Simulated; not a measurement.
# Collinear magnetic orders of GdBi

Does GdBi prefer parallel or opposed moments?

Calculated with an electronic-structure code; PBE with U = 6 eV on Gd f; plane-wave spin-polarised DFT, collinear, PAW, self-consistent single point; PAW set soft_1.

In doubt: couplings from runs with rigid moments are approximate, which bears on exchange couplings and what follows from them.

## (1) The structure

It takes space group Fm-3m (No. 225, cubic). Conventional cell: a = 6.388 Å, b = 6.388 Å, c = 6.388 Å, α = 90.00°, β = 90.00°, γ = 90.00°. Nearest to Gd lie 6 Bi at 3.19 Å. Bi has 6 Gd at 3.19 Å nearest. Farther neighbours are not listed.

## (2) Start 1: ferro +

A self-consistent run from these starting moments shows which magnetic state they lead to.

All moments start parallel, the simplest order.

Contents of input.yaml:

```yaml
crystal:
  lattice:
    - [0.0, 3.1941487437, 3.1941487437]
    - [3.1941487437, 0.0, 3.1941487437]
    - [3.1941487437, 3.1941487437, 0.0]
  atoms:
    - { symbol: Gd, position: [0.0, 0.0, 0.0], spin: 7.0 }
    - { symbol: Bi, position: [0.5, 0.5, 0.5] }
magnetization:
  spin_polarized: true
kpoints:
  mp_grid: { grid: [8, 8, 8] }
hamiltonian:
  xc: pbe
  hubbard: { sites: [{ species: Gd, l: f, u_eff: 6.0 }] }
  pseudopotentials: { kind: paw, paw: { folder: soft_1 } }
scf:
  occupations: { method: fermi_dirac, width: 0.05 }
  lower_state_search: "off"
checkpoint:
  write: ground.run
  compress: false
  write_wavefunctions: false
  write_every: 100000
output:
  write_density: true
  write_potential: true
  elf: true
  volumetric_format: npy
```

Launch:

```sh
$ dft run input.yaml --threads 4 --pin off --max-ram 8192MiB --backend cpu --events-out ev --progress --plain --runs-dir out
```

Numbers of over 12 decimals in the logs are rounded to 6 here.

Log:

```text
Gd: projections on atomic orbitals take those of the free atom [Kr 4d10] 4f7 5s2 5p6 5d1 6s2, of charge +0.00 (hamiltonian.pseudopotentials.projection_atoms); the dataset's partial waves leave at most 9.8e-5 of an orbital's norm unspanned inside its sphere
Bi: projections on atomic orbitals take those of the free atom [Xe 4f14] 5d10 6s2 6p3, of charge +0.00 (hamiltonian.pseudopotentials.projection_atoms); the dataset's partial waves leave at most 4.7e-5 of an orbital's norm unspanned inside its sphere
Engine: dft, aarch64-unknown-linux-gnu
Pseudopotentials: kind: paw
Pseudopotential: Gd, paw, valence charge 18, recommended cutoff 420 eV (normal), soft_1/Gd.paw
Pseudopotential: Bi, paw, valence charge 15, recommended cutoff 420 eV (normal), soft_1/Bi.paw
Functional definition: PBE
  parameter kappa = 0.804
  parameter beta = 0.066725
  exchange = pbe_x(kappa = kappa, mu = beta*pi^2/3)
  correlation = pbe_c(beta = beta)
Crystal: 2 atoms, lattice volume = 65.177 Å³
Basis set: ecut = 420 eV, 1243 PW (Γ)
Bands: 24, of which v1, the nominal top of the filled ones, is band 17 counted from 1 (16 counted from 0)
Symmetry: 48 space group operations
Space group: Fm-3m (ITA 225), of the structure as read, at distance tolerance 4.0e-5 Å
Magnetic group: BNS 225.116 (UNI 1618), of the structure as read, at distance tolerance 4.0e-5 Å
k-points: 29 of 512
Non-local potential: Gd, projectors of the file, l = 0: 3, l = 1: 2, l = 2: 2, l = 3: 3
Non-local potential: Bi, projectors of the file, l = 0: 2, l = 1: 2, l = 2: 2, l = 3: 1
PAW form: soft (Blöchl's): semilocal exchange-correlation on the pseudo side does not see the compensation charge
PAW one-centre angular grid: Gd, 590 points (default); XC on 64 Gauss nodes
PAW one-centre angular grid: Bi, 590 points (default); XC on 64 Gauss nodes
Initial density: superposition of atomic densities (chi_scale 0.1, normalization cell, long waves kept (reshape's long-wave potential 0.00 eV rms))
Starting moments: Σ|m| = 7 μB on 1 of 2 sites
Initial wavefunctions: pseudopotential atomic-orbital guess
Functional: x = pbe(κ = 0.804, μ = 0.219515), c = pbe(β = 0.066725)
iter 1 solved again at ethr=2.83e-3 eV; its pass at ethr=3.10e-3 eV (dr2=9.33e-1 eV) is discarded
SCF iter   1: F=—  HF=-21730.564236 eV  |F-HF|=—  |Δ(HF+E_count)|=         —  Δρ=2.01e-1 (↑1.74e-1 ↓2.01e-1)  dr2=9.38e-1  dr2_m=2.09e1  M=7.200 μB ∫|m|=7.509 μB  β_m=1.00  ethr=2.83e-3  ⟨swp⟩=1.0  Hψ=7830  notcnv=0
preconditioner: auto → Kerker (q_TF=auto, 2.436 Å⁻¹)  [metal: Δε(μ)=0.034 eV  Ē_g=15.557 eV  σ=0.050 eV  W_gap=0.17  n_scr=14 (ndim 8)  ℏωp=25.6 eV  f_vac=0.000  D(μ)=0.83/eV (n_scr^D=0)]
spin=Collinear: Kerker preconditioning applied to the charge; magnetization (m = ρ↑ − ρ↓) channel mixes plain (no charge-response kernel on spin).
SCF iter   2: F=—  HF=-21727.521957 eV  |F-HF|=—  |Δ(HF+E_count)|=    3.04e0  Δρ=2.39e-2 (↑1.28e-2 ↓2.39e-2)  dr2=4.51e-1  dr2_m=9.62e-2  M=7.052 μB ∫|m|=7.320 μB  β_m=0.30  ethr=2.83e-3  ⟨swp⟩=2.3  Hψ=2852  notcnv=0
SCF iter   3: F=—  HF=-21731.000865 eV  |F-HF|=—  |Δ(HF+E_count)|=    3.48e0  Δρ=1.23e-2 (↑1.23e-2 ↓1.20e-2)  dr2=1.29e-2  dr2_m=8.30e-2  M=7.033 μB ∫|m|=7.289 μB  β_m=0.30  ethr=1.37e-3  ⟨swp⟩=2.6  Hψ=3055  notcnv=0
SCF iter   4: F=—  HF=-21732.322120 eV  |F-HF|=—  |Δ(HF+E_count)|=    1.32e0  Δρ=7.88e-3 (↑7.75e-3 ↓7.88e-3)  dr2=8.35e-3  dr2_m=3.41e-2  M=7.031 μB ∫|m|=7.274 μB  β_m=0.30  ethr=3.91e-5  ⟨swp⟩=2.6  Hψ=3087  notcnv=0  defer=4
SCF iter   5: F=—  HF=-21732.958510 eV  |F-HF|=—  |Δ(HF+E_count)|=   6.36e-1  Δρ=5.22e-3 (↑4.34e-3 ↓5.22e-3)  dr2=3.40e-3  dr2_m=1.32e-2  M=7.030 μB ∫|m|=7.262 μB  β_m=0.30  ethr=2.53e-5  ⟨swp⟩=2.6  Hψ=3068  notcnv=0  defer=4
SCF iter   6: F=—  HF=-21733.267633 eV  |F-HF|=—  |Δ(HF+E_count)|=   3.09e-1  Δρ=4.65e-3 (↑4.65e-3 ↓2.69e-3)  dr2=2.01e-3  dr2_m=7.93e-3  M=7.028 μB ∫|m|=7.254 μB  β_m=0.30  ethr=1.03e-5  ⟨swp⟩=2.5  Hψ=2938  notcnv=0  defer=5
SCF iter   7: F=—  HF=-21733.420125 eV  |F-HF|=—  |Δ(HF+E_count)|=   1.52e-1  Δρ=3.02e-3 (↑3.02e-3 ↓1.79e-3)  dr2=8.36e-4  dr2_m=3.37e-3  M=7.027 μB ∫|m|=7.246 μB  β_m=0.30  ethr=6.09e-6  ⟨swp⟩=2.5  Hψ=3016  notcnv=0  defer=5
SCF iter   8: F=—  HF=-21733.496848 eV  |F-HF|=—  |Δ(HF+E_count)|=   7.67e-2  Δρ=1.93e-3 (↑8.57e-4 ↓1.93e-3)  dr2=1.40e-3  dr2_m=8.42e-4  M=7.027 μB ∫|m|=7.240 μB  β_m=0.30  ethr=2.53e-6  ⟨swp⟩=2.9  Hψ=3288  notcnv=0  defer=6
SCF iter   9: F=—  HF=-21733.532024 eV  |F-HF|=—  |Δ(HF+E_count)|=   3.52e-2  Δρ=1.06e-3 (↑9.63e-4 ↓1.06e-3)  dr2=6.33e-6  dr2_m=6.11e-4  M=7.026 μB ∫|m|=7.236 μB  β_m=0.30  ethr=2.53e-6  ⟨swp⟩=2.2  Hψ=2670  notcnv=0  defer=6
Mixer restart at iter 9: flushing history
spin-set hold released at iteration 9 (site moments contracting): the magnetisation degrees of freedom join the quasi-Newton model from the next iteration; the mixer history was flushed
SCF iter  10: F=—  HF=-21733.551070 eV  |F-HF|=—  |Δ(HF+E_count)|=   1.90e-2  Δρ=7.08e-4 (↑6.79e-4 ↓7.08e-4)  dr2=3.65e-6  dr2_m=2.86e-4  M=7.025 μB ∫|m|=7.233 μB  β_m=0.65  ethr=1.92e-8  ⟨swp⟩=3.1  Hψ=3287  notcnv=0  defer=10
SCF iter  11: F=—  HF=-21733.570284 eV  |F-HF|=—  |Δ(HF+E_count)|=   1.92e-2  Δρ=3.29e-4 (↑3.29e-4 ↓7.30e-5)  dr2=4.49e-5  dr2_m=2.31e-5  M=7.024 μB ∫|m|=7.223 μB  β_m=0.63  ethr=1.11e-8  ⟨swp⟩=3.3  Hψ=3789  notcnv=0  defer=10
SCF iter  12: F=—  HF=-21733.570266 eV  |F-HF|=—  |Δ(HF+E_count)|=   1.87e-5  Δρ=6.79e-5 (↑6.79e-5 ↓5.70e-5)  dr2=7.21e-7  dr2_m=2.25e-6  M=7.024 μB ∫|m|=7.223 μB  β_m=0.66  ethr=1.11e-8  ⟨swp⟩=2.7  Hψ=2963  notcnv=0  defer=10
SCF iter  13: F=—  HF=-21733.570268 eV  |F-HF|=—  |Δ(HF+E_count)|=   2.05e-6  Δρ=4.56e-5 (↑4.56e-5 ↓1.97e-5)  dr2=1.16e-6  dr2_m=5.20e-7  M=7.024 μB ∫|m|=7.222 μB  β_m=0.77  ethr=2.18e-9  ⟨swp⟩=2.0  Hψ=2344  notcnv=0  defer=10
SCF iter  14: F=—  HF=-21733.570268 eV  |F-HF|=—  |Δ(HF+E_count)|=   3.95e-7  Δρ=1.21e-5 (↑1.21e-5 ↓7.36e-6)  dr2=1.21e-7  dr2_m=4.26e-8  M=7.024 μB ∫|m|=7.222 μB  β_m=0.88  ethr=2.18e-9  ⟨swp⟩=2.0  Hψ=2307  notcnv=0  defer=10
SCF iter  15: F=-21733.570268 eV  HF=-21733.570268 eV  |F-HF|=1.36e-9  |Δ(HF+E_count)|=   7.81e-8  Δρ=1.85e-6 (↑1.75e-6 ↓1.85e-6)  dr2=4.10e-9  dr2_m=1.40e-9  M=7.024 μB ∫|m|=7.222 μB  ethr=3.03e-10  ⟨swp⟩=4.6  Hψ=4364  notcnv=0
SCF 1 converged in 15 iterations: F = -21733.570268 eV  dr2 = 4.10e-9
  greatest PAW one-centre occupation: 0.997 electrons in one spin orbital (limit 2), on the Gd atom at site 0 (counted from 0), in its partial waves of l = 0
SCF converged after 15 iterations
Magnetization: 7.0243 μB (20.0122 up, 12.9878 down)
Absolute magnetization: 7.2232 μB (∫|ρ↑−ρ↓|, with the PAW one-centre terms)
Spin contamination: 0.0200 ħ² per cell (⟨S²⟩ above its minimum at these occupations)
Per-site moments (μB) at R_I (Å): [(7.067935, 1.317586), (-0.075586, 1.317586)]
Free energy (F): -21733.570268 eV
Harris-Foulkes:  -21733.570268 eV  (|F-HF|=1.36e-9)
Internal energy: -21733.566435 eV  (E = F + TS)
E sigma→0 (E₀):  -21733.568352 eV
Entropy (-TS):   -0.003833 eV (-1.917 meV/atom)
Fermi energy:    11.433186 eV
--- Per-component energies (eV) ---
  E_band       = -156.380450
  E_kinetic    = 612.778370
  E_local      = -3587.025025  (includes V_loc(G=0)·N_el)
  E_nonlocal   = 855.529612
  E_hartree    = 1425.258903
  E_xc         = -366.807592
  E_vxc        = -347.221401  (∫ρ·V_xc dr)
  E_hubbard    = 0.072415  (on-site DFT+U / exact-exchange correction)
  E_vhub       = -20.914071  (the Hubbard potential's part of the band-sum identity)
  E_paw        = -17173.321282  (= ΣΔE_a)
  E_vpaw       = -520.049537  (= ΣTr[D̂ρ^β])
  E_aug_tail   = 0.000223  (compensation charges beyond the density's cutoff)
  E_ewald      = -3500.052059
  E_smearing   = -0.003833  (= −TS)
  E_closure    = -0.000000  (closes the sum)
  Σ components = -21733.570268   (vs F -21733.570268, Δ=0.00e0)
--- Band table (eV; the first three rows and the last of 58) ---
  k-point 0 ↑: bands = [... 13 lower, 2.7513, 2.7770, 2.7770, 2.7770, 12.1968, 12.1968, 12.1968, 12.3660, ... 3 higher]
  k-point 1 ↑: bands = [... 13 lower, 2.7574, 2.7745, 2.7745, 2.7772, 10.6394, 11.2670, 11.2670, 12.4439, ... 3 higher]
  k-point 2 ↑: bands = [... 13 lower, 2.7692, 2.7692, 2.7776, 2.7812, 8.9579, 10.3316, 10.3316, 12.7553, ... 3 higher]
  k-point 28 ↓: bands = [... 13 lower, 13.6197, 13.6197, 14.0049, 14.0049, 14.0231, 14.0604, 14.0682, 14.4410, ... 3 higher]
Occupation matrices written to <dir>
```

Elapsed: 2.4 s, on 4 threads of Arm Neoverse V2, shared host; peak memory 0.38 GiB.

In the SCF lines HF is the Harris–Foulkes energy and dr2 the Hartree energy of the density residual, in eV; the loop may stop once dr2 is under the threshold and the program's other checks hold. Hψ counts applications of the Hamiltonian.

Site moment by atom:

```
atom  site moment (μB)
 Gd1              7.07
 Bi2             -0.08
```

The run ends ferromagnetic, with moments up to 7.07 μB.

Spin density in the ac plane of the conventional cell at fractional y = 0.000, with atoms of Gd and Bi within 0.2 Å of it.

Ten even steps from '_' (0 e/Å³) to '@' (14 e/Å³), each cell a mean:
```
##::____________________________..++
..________________________________..
____________________________________
____________________________________
____________________________________
____________________________________
____________________________________
________________::--..______________
______________..##@@--______________
______________..++##::______________
________________....________________
____________________________________
____________________________________
____________________________________
____________________________________
____________________________________
--..______________________________::
@@--____________________________..##
```
Columns run along a (6.4 Å), rows up along c (6.4 Å), edges of the conventional cell, whose origin can differ from the input's. Atoms in or near the plane, at fractional coordinates: Gd at (0.00, 0.00), Gd at (0.50, 0.50), Bi at (0.50, 0.00), Bi at (0.00, 0.50).

Valence density in the ac plane of the conventional cell at fractional y = 0.000, with atoms of Gd and Bi within 0.2 Å of it. It is the smooth field of the valence electrons, not physical close to the nuclei.

Ten even steps from '0' (0 e/Å³) to '9' (15 e/Å³), each cell a mean:
```
841000014421000026
210000001210000002
000000000000000000
000000000000000000
000000000000000000
000000000000000000
100000001100000001
320000014520000012
531000028951000024
421000026841000014
210000002210000001
000000000000000000
000000000000000000
000000000000000000
000000000000000000
100000001100000001
520000012320000014
951000024531000028
```
Columns run along a (6.4 Å), rows up along c (6.4 Å), edges of the conventional cell, whose origin can differ from the input's. Atoms in or near the plane, at fractional coordinates: Gd at (0.00, 0.00), Gd at (0.50, 0.50), Bi at (0.50, 0.00), Bi at (0.00, 0.50).

ELF in the ac plane of the conventional cell at fractional y = 0.000, with atoms of Gd and Bi within 0.2 Å of it. It is the smooth field of the valence electrons, not physical close to the nuclei.

Values, 10 rows by 16 columns, each cell a mean:
```
0.61 0.74 0.49 0.20 0.43 0.48 0.34 0.20 0.17 0.28 0.43 0.50 0.27 0.32 0.68 0.66
0.47 0.32 0.13 0.14 0.37 0.51 0.49 0.45 0.45 0.47 0.51 0.45 0.22 0.11 0.24 0.43
0.40 0.39 0.36 0.29 0.23 0.24 0.28 0.31 0.33 0.30 0.26 0.22 0.25 0.34 0.39 0.40
0.38 0.43 0.49 0.48 0.23 0.13 0.35 0.57 0.61 0.47 0.20 0.14 0.40 0.52 0.46 0.40
0.13 0.23 0.41 0.50 0.28 0.38 0.74 0.60 0.44 0.73 0.57 0.23 0.44 0.47 0.31 0.15
0.17 0.28 0.43 0.50 0.27 0.32 0.68 0.66 0.61 0.74 0.49 0.20 0.43 0.48 0.34 0.20
0.45 0.47 0.51 0.45 0.22 0.11 0.24 0.43 0.47 0.32 0.13 0.14 0.37 0.51 0.49 0.45
0.33 0.30 0.26 0.22 0.25 0.34 0.39 0.40 0.40 0.39 0.36 0.29 0.23 0.24 0.28 0.31
0.61 0.47 0.20 0.14 0.40 0.52 0.46 0.40 0.38 0.43 0.49 0.48 0.23 0.13 0.35 0.57
0.44 0.73 0.57 0.23 0.44 0.47 0.31 0.15 0.13 0.23 0.41 0.50 0.28 0.38 0.74 0.60
```
Columns run along a (6.4 Å), rows up along c (6.4 Å), edges of the conventional cell, whose origin can differ from the input's. Atoms in or near the plane, at fractional coordinates: Gd at (0.00, 0.00), Gd at (0.50, 0.50), Bi at (0.50, 0.00), Bi at (0.00, 0.50).

## (3) Start 2: antiferro q=(0,1/2,1/2) +−

Wavevectors q are in fractions of the reciprocal vectors of the first cell as typed.

Opposed moments come next; the k mesh has the same density, so that energies compare.

This order needs a doubled cell of 4 atoms.

input.yaml, the sections that differ from step 2:

```yaml
crystal:
  lattice:
    - [0.0, 3.1941487437, 3.1941487437]
    - [6.3882974874, 0.0, 6.3882974874]
    - [6.3882974874, 3.1941487437, 3.1941487437]
  atoms:
    - { symbol: Gd, position: [0.0, 0.0, 0.0], spin: 7.0 }
    - { symbol: Gd, position: [0.0, 0.5, 0.0], spin: -7.0 }
    - { symbol: Bi, position: [0.5, 0.0, 0.5] }
    - { symbol: Bi, position: [0.5, 0.5, 0.5] }
kpoints:
  mp_grid: { grid: [8, 4, 8] }
# magnetization, hamiltonian, scf, checkpoint: as in step 2
# output: removed
```

Log:

```text
[...]
Crystal: 4 atoms, lattice volume = 130.354 Å³
Basis set: ecut = 420 eV, 2509 PW (Γ)
Bands: 48, of which v1, the nominal top of the filled ones, is band 33 counted from 1 (32 counted from 0)
Symmetry: 16 space group operations
[...]
k-points: 39 of 256
[...]
Starting moments: Σ|m| = 14 μB on 2 of 4 sites
Starting magnetic order: antiferromagnet; a translation exchanges its spin sublattices: spin-degenerate at every k-point
[...]
SCF iter  14: F=-43467.153621 eV  HF=-43467.153621 eV  |F-HF|=3.38e-9  |Δ(HF+E_count)|=   2.95e-7  Δρ=1.75e-6 (↑1.75e-6 ↓1.75e-6)  dr2=9.29e-9  dr2_m=2.17e-9  M=0.000 μB ∫|m|=14.477 μB  ethr=1.52e-10  ⟨swp⟩=2.0  Hψ=5903  notcnv=0
SCF 1 converged in 14 iterations: F = -43467.153621 eV  dr2 = 9.29e-9
[...]
SCF converged after 14 iterations
Magnetization: 0.0000 μB (33.0000 up, 33.0000 down)
Absolute magnetization: 14.4780 μB (∫|ρ↑−ρ↓|, with the PAW one-centre terms)
[...]
Per-site moments (μB) at R_I (Å): [(7.095932, 1.317586), (-7.095932, 1.317586), (0.030103, 1.317586), (-0.030103, 1.317586)]
Free energy (F): -43467.153621 eV
[...]
Internal energy: -43467.148040 eV  (E = F + TS)
E sigma→0 (E₀):  -43467.150831 eV
Entropy (-TS):   -0.005581 eV (-1.395 meV/atom)
Fermi energy:    11.440927 eV
[...]
Occupation matrices written to <dir>
```

Run time: 5.4 s. Hardware: 4 threads; peak memory 0.78 GiB; 21 s of CPU time.

Site moment by atom:

```
atom  site moment (μB)
 Gd1              7.10
 Gd2             -7.10
 Bi3              0.03
 Bi4             -0.03
```

The run ends antiferromagnetic, with moments up to 7.10 μB, 3.27 meV an atom below the first run in free energy.

## (4) Start 3: antiferro q=(0,0,1/2) +−

A self-consistent run from these starting moments shows which magnetic state they lead to.

This order needs a doubled cell of 4 atoms.

This run holds the same structure in another cell (b 9.034 → 4.517 Å, c 7.824 → 9.034 Å, α 30.0 → 60.0°, β 54.7 → 60.0°).

input.yaml, the sections that differ from step 3:

```yaml
crystal:
  lattice:
    - [0.0, 3.1941487437, 3.1941487437]
    - [3.1941487437, 0.0, 3.1941487437]
    - [6.3882974874, 6.3882974874, 0.0]
  atoms:
    - { symbol: Gd, position: [0.0, 0.0, 0.0], spin: 7.0 }
    - { symbol: Gd, position: [0.0, 0.0, 0.5], spin: -7.0 }
    - { symbol: Bi, position: [0.5, 0.5, 0.25] }
    - { symbol: Bi, position: [0.5, 0.5, 0.75] }
kpoints:
  mp_grid: { grid: [8, 8, 4] }
# magnetization, hamiltonian, scf, checkpoint: as in step 3
```

Log:

```text
[...]
Crystal: 4 atoms, lattice volume = 130.354 Å³
Basis set: ecut = 420 eV, 2503 PW (Γ)
Bands: 48, of which v1, the nominal top of the filled ones, is band 33 counted from 1 (32 counted from 0)
Symmetry: 12 space group operations
[...]
k-points: 35 of 256
[...]
Starting moments: Σ|m| = 14 μB on 2 of 4 sites
[...]
Per-site moments (μB) at R_I (Å): [(7.124193, 1.317586), (-7.124193, 1.317586), (-7.331208119438022e-17, 1.317586), (5.755992658448524e-17, 1.317586)]
Free energy (F): -43467.168993 eV
[...]
Internal energy: -43467.163330 eV  (E = F + TS)
E sigma→0 (E₀):  -43467.166162 eV
Entropy (-TS):   -0.005664 eV (-1.416 meV/atom)
Fermi energy:    11.452542 eV
[...]
Occupation matrices written to <dir>
[key lines of the parts left out:]
SCF converged after 15 iterations
Magnetization: 0.0000 μB (33.0000 up, 33.0000 down)
```

Elapsed: 6 s, on 4 threads; peak memory 0.71 GiB; 23 s of CPU time.

Site moment by atom:

```
atom  site moment (μB)
 Gd1              7.12
 Gd2             -7.12
 Bi3              0.00
 Bi4              0.00
```

The run ends antiferromagnetic, with moments up to 7.12 μB, 7.11 meV an atom below the first run in free energy.

## (5) The states side by side

Lowest of the starts tried; no proof of the ground state. Ranking, by row:

```
               typed order        final state  order kept  energy over the lowest (meV an atom)  energy (meV a magnetic atom)  largest moment (μB)  net moment (μB a cell)  atoms
  antiferro q=(0,0,1/2) +-  antiferromagnetic         yes                                     0                             0                7.124                       0      4
antiferro q=(0,1/2,1/2) +-  antiferromagnetic         yes                                 3.843                         7.686                7.096                       0      4
                   ferro +      ferromagnetic         yes                                 7.114                         14.23                7.068                   7.024      2
```

## (6) Check by the couplings

Couplings from a run on the lowest state (rigid moments), the nearest shells, then any above a tenth of the largest J:

```
 pair  distance (Å)  mean J (meV)  range within the shell (meV)
Gd–Gd          4.52        -0.239                         0.059
Gd–Gd          6.39        -0.700                             0
Gd–Gd          7.82       -0.0372                             0
Gd–Gd          9.03       0.00581                             0
Gd–Gd         10.10       -0.0390                             0
```

With E = −Σ J e·e over ordered pairs, summed pair by pair out to 11.06 Å, the orders cost (meV a magnetic atom):

```
               typed order  self-consistent  from the couplings
  antiferro q=(0,0,1/2) +-              0.0                 0.0
antiferro q=(0,1/2,1/2) +-              7.7                 7.1
                   ferro +             14.2                13.4
```

## (7) Summary of results

* lowest state found: antiferromagnetic (typed antiferro q=(0,0,1/2) +−)
* largest site moment in that state: 7.12 μB
* net moment a cell in that state: 0 μB
* next state: antiferromagnetic, 7.69 meV a magnetic atom higher

Of the runs that finished, the antiferromagnetic state from the start «antiferro q=(0,0,1/2) +−» lies lowest, with moments up to 7.12 μB, 7.7 meV a magnetic atom below the next, another antiferromagnetic state. The moments on Gd change by no more than 1 % between the orders, so they keep their size. The couplings rank the orders as the self-consistent runs do; the largest miss is 0.854 meV, on an order at 14.2 meV.

What this leaves open: Only free energies at a smearing of 0.05 eV are compared; with states at the Fermi level the differences shift at zero width. Only 3 distinct collinear end states were compared; further patterns, canted and longer-period orders are not in the ranking. The cell is a computed entry of a database, at its computed volume; whether it is the phase that this substance takes at low temperature was not checked, so the results belong to this structure alone. The program's own search for lower states was off in the run that this rests on. The 4f shell is half filled, so it carries no orbital moment to first order.

[Logs and program files are shortened in this print: banners, set-up blocks, solver, clock and traceback lines can be left out without a mark of their own.]

[Logs are printed without paths, hosts, clocks, repeated set-up lines and the standing remarks that a program may print on its own settings, such as how far it seeks lower states.]

[Hosts, paths, dates, database ids (printed as entryN), source tags and the programs' standing remarks are cut or masked in the printed files.]

[Where a cell is said to come from a database of computed structures, the database is the Materials Project.]
